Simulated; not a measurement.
## SiC (Moissanite 3C): band edges against volume

How do the gap and the masses of SiC (Moissanite 3C) follow its volume? The cell was relaxed beforehand at this level; its volume lies 0.1 % under that of the starting entry.

Main program and level: unnamed code; DFT r2SCAN, scalar-relativistic, plane waves, PAW; PAW set soft_1.

This is a report of a sequence of runs, with most program output left out.

### Step 1. The starting structure

It takes space group F-43m (No. 216, cubic). The conventional cell has a = 4.357 Å, b = 4.357 Å, c = 4.357 Å, α = 90.00°, β = 90.00°, γ = 90.00°. Nearest to Si lie 4 C at 1.89 Å. C has 4 Si at 1.89 Å nearest. Farther neighbours are not listed.

### Step 2. Tighter thresholds

The runs that follow take small differences, which need a base closer to rest than an ordinary relaxation gives.

Contents of input.yaml:

```yaml
crystal:
  lattice:
    - [0.0, 2.1783313211, 2.1783313211]
    - [2.1783313211, 0.0, 2.1783313211]
    - [2.1783313211, 2.1783313211, 0.0]
  atoms:
    - { symbol: Si, position: [0.0, 0.0, 0.0] }
    - { symbol: C, position: [0.75, 0.75, 0.75] }
kpoints:
  mp_grid: { grid: [8, 8, 8] }
hamiltonian:
  xc: r2scan
  pseudopotentials: { kind: paw, paw: { folder: soft_1 } }
scf:
  occupations: { method: fixed }
output:
  forces: true
  stress: true
  eigenvalues: true
relax:
  adjacent_minimum: "off"
  f_tol: 0.001
  max_steps: 60
  cell: { stress_tol: 0.01 }
```

Run with:

```
dft run input.yaml --threads 4 --pin off --max-ram 9216MiB --backend cpu --events-out ev --progress --plain --runs-dir out
```

Run time: 1.2 s. Hardware: 4 threads of Intel Xeon Platinum 8375C at 2.90GHz (Ice Lake), shared host; peak memory 0.4 GiB.

Little changed from the start: no atom moved by 0.005 Å and no cell edge by 0.1 %.

Numbers from this step:

- free energy: -891.3293 eV
- pressure: -0.003011 GPa
- energy per atom: -445.6647 eV
- volume per atom: 10.34 Å³/atom
- VBM k: 0, 0, 0
- CBM k: 0, -0.5, -0.5
- gap on the ground-state mesh: 1.711 eV
- direct gap on the ground-state mesh: 5.051 eV

### Step 3. Cell, V/V0 = 1

A self-consistent run at this geometry gives its density, potential and energy.

The unstrained member of the series.

input.yaml, the sections that differ from step 2:

```yaml
scf:
  occupations: { method: gaussian, width: 0.02 }
# crystal, kpoints, hamiltonian, output: as in step 2
# relax: removed
```

Run time: 0.65 s. Hardware: 4 threads; peak memory 0.39 GiB.

The pressure is 0.00 GPa.

The run ends at a pressure of 0.00 GPa.

### Step 4. Band edges, V/V0 = 1

The curvature is taken from levels at small steps around each extremum, in 13 directions and at two step lengths.

input.yaml, the sections that differ from step 3:

```yaml
scf:
  occupations: { method: gaussian, width: 0.01 }
  n_extra_bands: 8
output:
  eigenvalues: true
  eigenstates:
    kpoints:
      - [0.0, -0.5, -0.5]
      - [0.0, -0.497226462, -0.497226462]
      - [0.002773538, -0.5, -0.497226462]
      - [0.002773538, -0.497226462, -0.5]
      - [0.001961187, -0.498038813, -0.496077626]
      - [-0.001961187, -0.498038813, -0.5]
      - [0.001961187, -0.496077626, -0.498038813]
      - [-0.001961187, -0.5, -0.498038813]
      [... 98 more points cut here ...]
checkpoint:
  read: start.run
  write: ck
  compress: false
  write_wavefunctions: false
  write_every: 100000
# crystal, kpoints, hamiltonian: as in step 3
```

It took 1.1 s on 4 threads; peak memory 0.36 GiB; 3.7 s of CPU time.

Principal masses from central differences at 0.008 and 0.03 1/Å; none where several bands meet, where no mass tensor could be fitted or where the gap at the point is too small for a parabola. Band extrema:

```tsv
band	point	k1	k2	k3	valleys in the zone	degeneracy	E - E_VBM (eV)	direct gap there (eV)	m1 (m_e)	m2 (m_e)	m3 (m_e)	DOS mass of one valley (m_e)	conductivity mass (m_e)	non-parabolicity (1/eV)
conduction	X	0	-0.5	-0.5	3	1	1.71	5.051	0.226	0.226	0.641	0.32	0.288	-
valence	Γ	0	0	0	1	3	0	6.798	-	-	-	-	-	-
```

The gap is 1.710 eV. Spin–orbit coupling, left out, would remix the top valence bands.

### Step 5. Cell, V/V0 = 0.98

The volume is imposed; shape and ions relax where symmetry leaves them free.

The cell differs from the one that the last finished run ended in (a 3.081 → 3.060 Å, b 3.081 → 3.060 Å, c 3.081 → 3.060 Å).

input.yaml, the sections that differ from step 4:

```yaml
crystal:
  lattice:
    - [0.0, 2.1637112073, 2.1637112073]
    - [2.1637112073, 0.0, 2.1637112073]
    - [2.1637112073, 2.1637112073, 0.0]
  atoms:
    - { symbol: Si, position: [0.0, 0.0, 0.0] }
    - { symbol: C, position: [0.75, 0.75, 0.75] }
scf:
  occupations: { method: gaussian, width: 0.02 }
output:
  forces: true
  stress: true
  eigenvalues: true
# kpoints, hamiltonian: as in step 4
# checkpoint: removed
```

Run time: 0.7 s. Hardware: 4 threads; peak memory 0.36 GiB.

The pressure is 4.78 GPa.

The run ends at a pressure of 4.78 GPa.

### Step 6. Band edges, V/V0 = 0.98

input.yaml, the sections that differ from step 5:

```yaml
scf:
  occupations: { method: gaussian, width: 0.01 }
  n_extra_bands: 8
output:
  eigenvalues: true
  eigenstates:
    kpoints:
      - [0.0, 0.5, 0.5]
      - [0.0, 0.502754923, 0.502754923]
      - [0.002754923, 0.5, 0.502754923]
      - [0.002754923, 0.502754923, 0.5]
      - [0.001948025, 0.501948025, 0.503896049]
      - [-0.001948025, 0.501948025, 0.5]
      - [0.001948025, 0.503896049, 0.501948025]
      - [-0.001948025, 0.5, 0.501948025]
      [... 98 more points cut here ...]
checkpoint:
  read: start.run
  write: ck
  compress: false
  write_wavefunctions: false
  write_every: 100000
# crystal, kpoints, hamiltonian: as in step 5
```

It took 1 s on 4 threads; peak memory 0.36 GiB.

Principal masses from central differences at 0.008 and 0.03 1/Å; none where several bands meet, where no mass tensor could be fitted or where the gap at the point is too small for a parabola. Band extrema:

```tsv
band	point	k1	k2	k3	valleys in the zone	degeneracy	E - E_VBM (eV)	direct gap there (eV)	m1 (m_e)	m2 (m_e)	m3 (m_e)	DOS mass of one valley (m_e)	conductivity mass (m_e)	non-parabolicity (1/eV)
conduction	X	0	0.5	0.5	3	1	1.697	5.077	0.224	0.224	0.635	0.318	0.286	-
valence	Γ	0	0	0	1	3	0	7.05	-	-	-	-	-	-
```

The gap is 1.697 eV, -14 meV against the first member of the series.

### Step 7. Cell, V/V0 = 1.02

The cell differs from the one that the last finished run ended in (a 3.060 → 3.101 Å, b 3.060 → 3.101 Å, c 3.060 → 3.101 Å).

input.yaml, the sections that differ from step 6:

```yaml
crystal:
  lattice:
    - [0.0, 2.1927577768, 2.1927577768]
    - [2.1927577768, 0.0, 2.1927577768]
    - [2.1927577768, 2.1927577768, 0.0]
  atoms:
    - { symbol: Si, position: [0.0, 0.0, 0.0] }
    - { symbol: C, position: [0.75, 0.75, 0.75] }
scf:
  occupations: { method: gaussian, width: 0.02 }
output:
  forces: true
  stress: true
  eigenvalues: true
# kpoints, hamiltonian: as in step 6
# checkpoint: removed
```

Wall time 0.64 s (4 threads); peak memory 0.36 GiB; 1.8 s of CPU time.

The pressure is -4.34 GPa.

The run ends at a pressure of -4.34 GPa.

### Step 8. Band edges, V/V0 = 1.02

input.yaml, the sections that differ from step 7:

```yaml
scf:
  occupations: { method: gaussian, width: 0.01 }
  n_extra_bands: 8
output:
  eigenvalues: true
  eigenstates:
    kpoints:
      - [0.0, 0.5, 0.5]
      - [0.0, 0.502791906, 0.502791906]
      - [0.002791906, 0.5, 0.502791906]
      - [0.002791906, 0.502791906, 0.5]
      - [0.001974176, 0.501974176, 0.503948351]
      - [-0.001974176, 0.501974176, 0.5]
      - [0.001974176, 0.503948351, 0.501974176]
      - [-0.001974176, 0.5, 0.501974176]
      [... 98 more points cut here ...]
checkpoint:
  read: start.run
  write: ck
  compress: false
  write_wavefunctions: false
  write_every: 100000
# crystal, kpoints, hamiltonian: as in step 7
```

Elapsed: 1.2 s, on 4 threads; peak memory 0.36 GiB; 3.8 s of CPU time.

Principal masses from central differences at 0.008 and 0.03 1/Å; none where several bands meet, where no mass tensor could be fitted or where the gap at the point is too small for a parabola. Band extrema:

```tsv
band	point	k1	k2	k3	valleys in the zone	degeneracy	E - E_VBM (eV)	direct gap there (eV)	m1 (m_e)	m2 (m_e)	m3 (m_e)	DOS mass of one valley (m_e)	conductivity mass (m_e)	non-parabolicity (1/eV)
conduction	X	0	0.5	0.5	3	1	1.724	5.026	0.227	0.227	0.648	0.322	0.29	-
valence	Γ	0	0	0	1	3	0	6.551	-	-	-	-	-	-
```

The gap is 1.724 eV, +13 meV against the first member of the series.

### Step 9. Cell, V/V0 = 0.96

The cell differs from the one that the last finished run ended in (a 3.101 → 3.039 Å, b 3.101 → 3.039 Å, c 3.101 → 3.039 Å).

input.yaml, the sections that differ from step 8:

```yaml
crystal:
  lattice:
    - [0.0, 2.1488908024, 2.1488908024]
    - [2.1488908024, 0.0, 2.1488908024]
    - [2.1488908024, 2.1488908024, 0.0]
  atoms:
    - { symbol: Si, position: [0.0, 0.0, 0.0] }
    - { symbol: C, position: [0.75, 0.75, 0.75] }
scf:
  occupations: { method: gaussian, width: 0.02 }
output:
  forces: true
  stress: true
  eigenvalues: true
# kpoints, hamiltonian: as in step 8
# checkpoint: removed
```

Run time: 0.61 s. Hardware: 4 threads; peak memory 0.38 GiB; 1.7 s of CPU time.

The pressure is 10.05 GPa.

The run ends at a pressure of 10.05 GPa.

### Step 10. Band edges, V/V0 = 0.96

input.yaml, the sections that differ from step 9:

```yaml
scf:
  occupations: { method: gaussian, width: 0.01 }
  n_extra_bands: 8
output:
  eigenvalues: true
  eigenstates:
    kpoints:
      - [0.0, 0.5, 0.5]
      - [0.0, 0.502736053, 0.502736053]
      - [0.002736053, 0.5, 0.502736053]
      - [0.002736053, 0.502736053, 0.5]
      - [0.001934681, 0.501934681, 0.503869363]
      - [-0.001934681, 0.501934681, 0.5]
      - [0.001934681, 0.503869363, 0.501934681]
      - [-0.001934681, 0.5, 0.501934681]
      [... 98 more points cut here ...]
checkpoint:
  read: start.run
  write: ck
  compress: false
  write_wavefunctions: false
  write_every: 100000
# crystal, kpoints, hamiltonian: as in step 9
```

The job ended after 1.1 s (4 threads; peak memory 0.36 GiB; 3.5 s of CPU time).

Principal masses from central differences at 0.008 and 0.03 1/Å; none where several bands meet, where no mass tensor could be fitted or where the gap at the point is too small for a parabola. Band extrema:

```tsv
band	point	k1	k2	k3	valleys in the zone	degeneracy	E - E_VBM (eV)	direct gap there (eV)	m1 (m_e)	m2 (m_e)	m3 (m_e)	DOS mass of one valley (m_e)	conductivity mass (m_e)	non-parabolicity (1/eV)
conduction	X	0	0.5	0.5	3	1	1.682	5.103	0.223	0.223	0.63	0.315	0.284	-
valence	Γ	0	0	0	1	3	0	7.309	-	-	-	-	-	-
```

The gap is 1.682 eV, -28 meV against the first member of the series.

### Step 11. Cell, V/V0 = 1.04

The cell differs from the one that the last finished run ended in (a 3.039 → 3.121 Å, b 3.039 → 3.121 Å, c 3.039 → 3.121 Å).

input.yaml, the sections that differ from step 10:

```yaml
crystal:
  lattice:
    - [0.0, 2.2069968626, 2.2069968626]
    - [2.2069968626, 0.0, 2.2069968626]
    - [2.2069968626, 2.2069968626, 0.0]
  atoms:
    - { symbol: Si, position: [0.0, 0.0, 0.0] }
    - { symbol: C, position: [0.75, 0.75, 0.75] }
scf:
  occupations: { method: gaussian, width: 0.02 }
output:
  forces: true
  stress: true
  eigenvalues: true
# kpoints, hamiltonian: as in step 10
# checkpoint: removed
```

Wall time 0.62 s (4 threads); peak memory 0.39 GiB.

The pressure is -8.27 GPa.

The run ends at a pressure of -8.27 GPa.

### Step 12. Band edges, V/V0 = 1.04

input.yaml, the sections that differ from step 11:

```yaml
scf:
  occupations: { method: gaussian, width: 0.01 }
  n_extra_bands: 8
output:
  eigenvalues: true
  eigenstates:
    kpoints:
      - [0.0, 0.5, 0.5]
      - [0.0, 0.502810036, 0.502810036]
      - [0.002810036, 0.5, 0.502810036]
      - [0.002810036, 0.502810036, 0.5]
      - [0.001986995, 0.501986995, 0.503973991]
      - [-0.001986995, 0.501986995, 0.5]
      - [0.001986995, 0.503973991, 0.501986995]
      - [-0.001986995, 0.5, 0.501986995]
      [... 98 more points cut here ...]
checkpoint:
  read: start.run
  write: ck
  compress: false
  write_wavefunctions: false
  write_every: 100000
# crystal, kpoints, hamiltonian: as in step 11
```

It took 1.1 s on 4 threads; peak memory 0.36 GiB; 3.5 s of CPU time.

Principal masses from central differences at 0.008 and 0.03 1/Å; none where several bands meet, where no mass tensor could be fitted or where the gap at the point is too small for a parabola. Band extrema:

```tsv
band	point	k1	k2	k3	valleys in the zone	degeneracy	E - E_VBM (eV)	direct gap there (eV)	m1 (m_e)	m2 (m_e)	m3 (m_e)	DOS mass of one valley (m_e)	conductivity mass (m_e)	non-parabolicity (1/eV)
conduction	X	0	0.5	0.5	3	1	1.736	5	0.228	0.228	0.655	0.324	0.292	-
valence	Γ	0	0	0	1	3	0	6.31	-	-	-	-	-	-
```

The gap is 1.736 eV, +25 meV against the first member of the series.

### Step 13. Cell, V/V0 = 0.94

The cell differs from the one that the last finished run ended in (a 3.121 → 3.018 Å, b 3.121 → 3.018 Å, c 3.121 → 3.018 Å).

input.yaml, the sections that differ from step 12:

```yaml
crystal:
  lattice:
    - [0.0, 2.1338631023, 2.1338631023]
    - [2.1338631023, 0.0, 2.1338631023]
    - [2.1338631023, 2.1338631023, 0.0]
  atoms:
    - { symbol: Si, position: [0.0, 0.0, 0.0] }
    - { symbol: C, position: [0.75, 0.75, 0.75] }
scf:
  occupations: { method: gaussian, width: 0.02 }
output:
  forces: true
  stress: true
  eigenvalues: true
# kpoints, hamiltonian: as in step 12
# checkpoint: removed
```

Elapsed: 0.68 s, on 4 threads; peak memory 0.38 GiB.

The pressure is 15.86 GPa.

The run ends at a pressure of 15.86 GPa.

### Step 14. Band edges, V/V0 = 0.94

input.yaml, the sections that differ from step 13:

```yaml
scf:
  occupations: { method: gaussian, width: 0.01 }
  n_extra_bands: 8
output:
  eigenvalues: true
  eigenstates:
    kpoints:
      - [0.0, 0.5, 0.5]
      - [0.0, 0.502716919, 0.502716919]
      - [0.002716919, 0.5, 0.502716919]
      - [0.002716919, 0.502716919, 0.5]
      - [0.001921152, 0.501921152, 0.503842304]
      - [-0.001921152, 0.501921152, 0.5]
      - [0.001921152, 0.503842304, 0.501921152]
      - [-0.001921152, 0.5, 0.501921152]
      [... 98 more points cut here ...]
checkpoint:
  read: start.run
  write: ck
  compress: false
  write_wavefunctions: false
  write_every: 100000
# crystal, kpoints, hamiltonian: as in step 13
```

Elapsed: 1 s, on 4 threads; peak memory 0.36 GiB.

Principal masses from central differences at 0.008 and 0.03 1/Å; none where several bands meet, where no mass tensor could be fitted or where the gap at the point is too small for a parabola. Band extrema:

```tsv
band	point	k1	k2	k3	valleys in the zone	degeneracy	E - E_VBM (eV)	direct gap there (eV)	m1 (m_e)	m2 (m_e)	m3 (m_e)	DOS mass of one valley (m_e)	conductivity mass (m_e)	non-parabolicity (1/eV)
conduction	X	0	0.5	0.5	3	1	1.666	5.128	0.222	0.222	0.624	0.313	0.282	-
valence	Γ	0	0	0	1	3	0	7.574	-	-	-	-	-	-
```

The gap is 1.666 eV, -44 meV against the first member of the series.

### Step 15. Cell, V/V0 = 1.06

The cell differs from the one that the last finished run ended in (a 3.018 → 3.141 Å, b 3.018 → 3.141 Å, c 3.018 → 3.141 Å).

input.yaml, the sections that differ from step 14:

```yaml
crystal:
  lattice:
    - [0.0, 2.2210545465, 2.2210545465]
    - [2.2210545465, 0.0, 2.2210545465]
    - [2.2210545465, 2.2210545465, 0.0]
  atoms:
    - { symbol: Si, position: [0.0, 0.0, 0.0] }
    - { symbol: C, position: [0.75, 0.75, 0.75] }
scf:
  occupations: { method: gaussian, width: 0.02 }
output:
  forces: true
  stress: true
  eigenvalues: true
# kpoints, hamiltonian: as in step 14
# checkpoint: removed
```

Run time: 0.68 s. Hardware: 4 threads; peak memory 0.38 GiB.

The pressure is -11.83 GPa.

The run ends at a pressure of -11.83 GPa.

### Step 16. Band edges, V/V0 = 1.06

input.yaml, the sections that differ from step 15:

```yaml
scf:
  occupations: { method: gaussian, width: 0.01 }
  n_extra_bands: 8
output:
  eigenvalues: true
  eigenstates:
    kpoints:
      - [0.0, 0.5, 0.5]
      - [0.0, 0.502827934, 0.502827934]
      - [0.002827934, 0.5, 0.502827934]
      - [0.002827934, 0.502827934, 0.5]
      - [0.001999652, 0.501999652, 0.503999303]
      - [-0.001999652, 0.501999652, 0.5]
      - [0.001999652, 0.503999303, 0.501999652]
      - [-0.001999652, 0.5, 0.501999652]
      [... 98 more points cut here ...]
checkpoint:
  read: start.run
  write: ck
  compress: false
  write_wavefunctions: false
  write_every: 100000
# crystal, kpoints, hamiltonian: as in step 15
```

Wall time 1 s (4 threads); peak memory 0.34 GiB; 3.4 s of CPU time.

Principal masses from central differences at 0.008 and 0.03 1/Å; none where several bands meet, where no mass tensor could be fitted or where the gap at the point is too small for a parabola. Band extrema:

```tsv
band	point	k1	k2	k3	valleys in the zone	degeneracy	E - E_VBM (eV)	direct gap there (eV)	m1 (m_e)	m2 (m_e)	m3 (m_e)	DOS mass of one valley (m_e)	conductivity mass (m_e)	non-parabolicity (1/eV)
conduction	X	0	0.5	0.5	3	1	1.747	4.973	0.23	0.23	0.662	0.327	0.294	-
valence	Γ	0	0	0	1	3	0	6.075	-	-	-	-	-	-
```

The gap is 1.747 eV, +36 meV against the first member of the series.

### Step 17. Cell, V/V0 = 0.91

The cell differs from the one that the last finished run ended in (a 3.141 → 2.985 Å, b 3.141 → 2.985 Å, c 3.141 → 2.985 Å).

input.yaml, the sections that differ from step 16:

```yaml
crystal:
  lattice:
    - [0.0, 2.1109165594, 2.1109165594]
    - [2.1109165594, 0.0, 2.1109165594]
    - [2.1109165594, 2.1109165594, 0.0]
  atoms:
    - { symbol: Si, position: [0.0, 0.0, 0.0] }
    - { symbol: C, position: [0.75, 0.75, 0.75] }
scf:
  occupations: { method: gaussian, width: 0.02 }
output:
  forces: true
  stress: true
  eigenvalues: true
# kpoints, hamiltonian: as in step 16
# checkpoint: removed
```

Elapsed: 0.71 s, on 4 threads; peak memory 0.38 GiB; 2 s of CPU time.

The pressure is 25.72 GPa.

The run ends at a pressure of 25.72 GPa.

[end of part 1 of 2]

[Launcher and loader lines and one remark on files are left out of these logs.]

[Logs are printed without paths, hosts, clocks, repeated set-up lines and the standing remarks that a program may print on its own settings, such as how far it seeks lower states.]

[Hosts, paths, dates, database ids (printed as entryN), source tags and the programs' standing remarks are cut or masked in the printed files.]
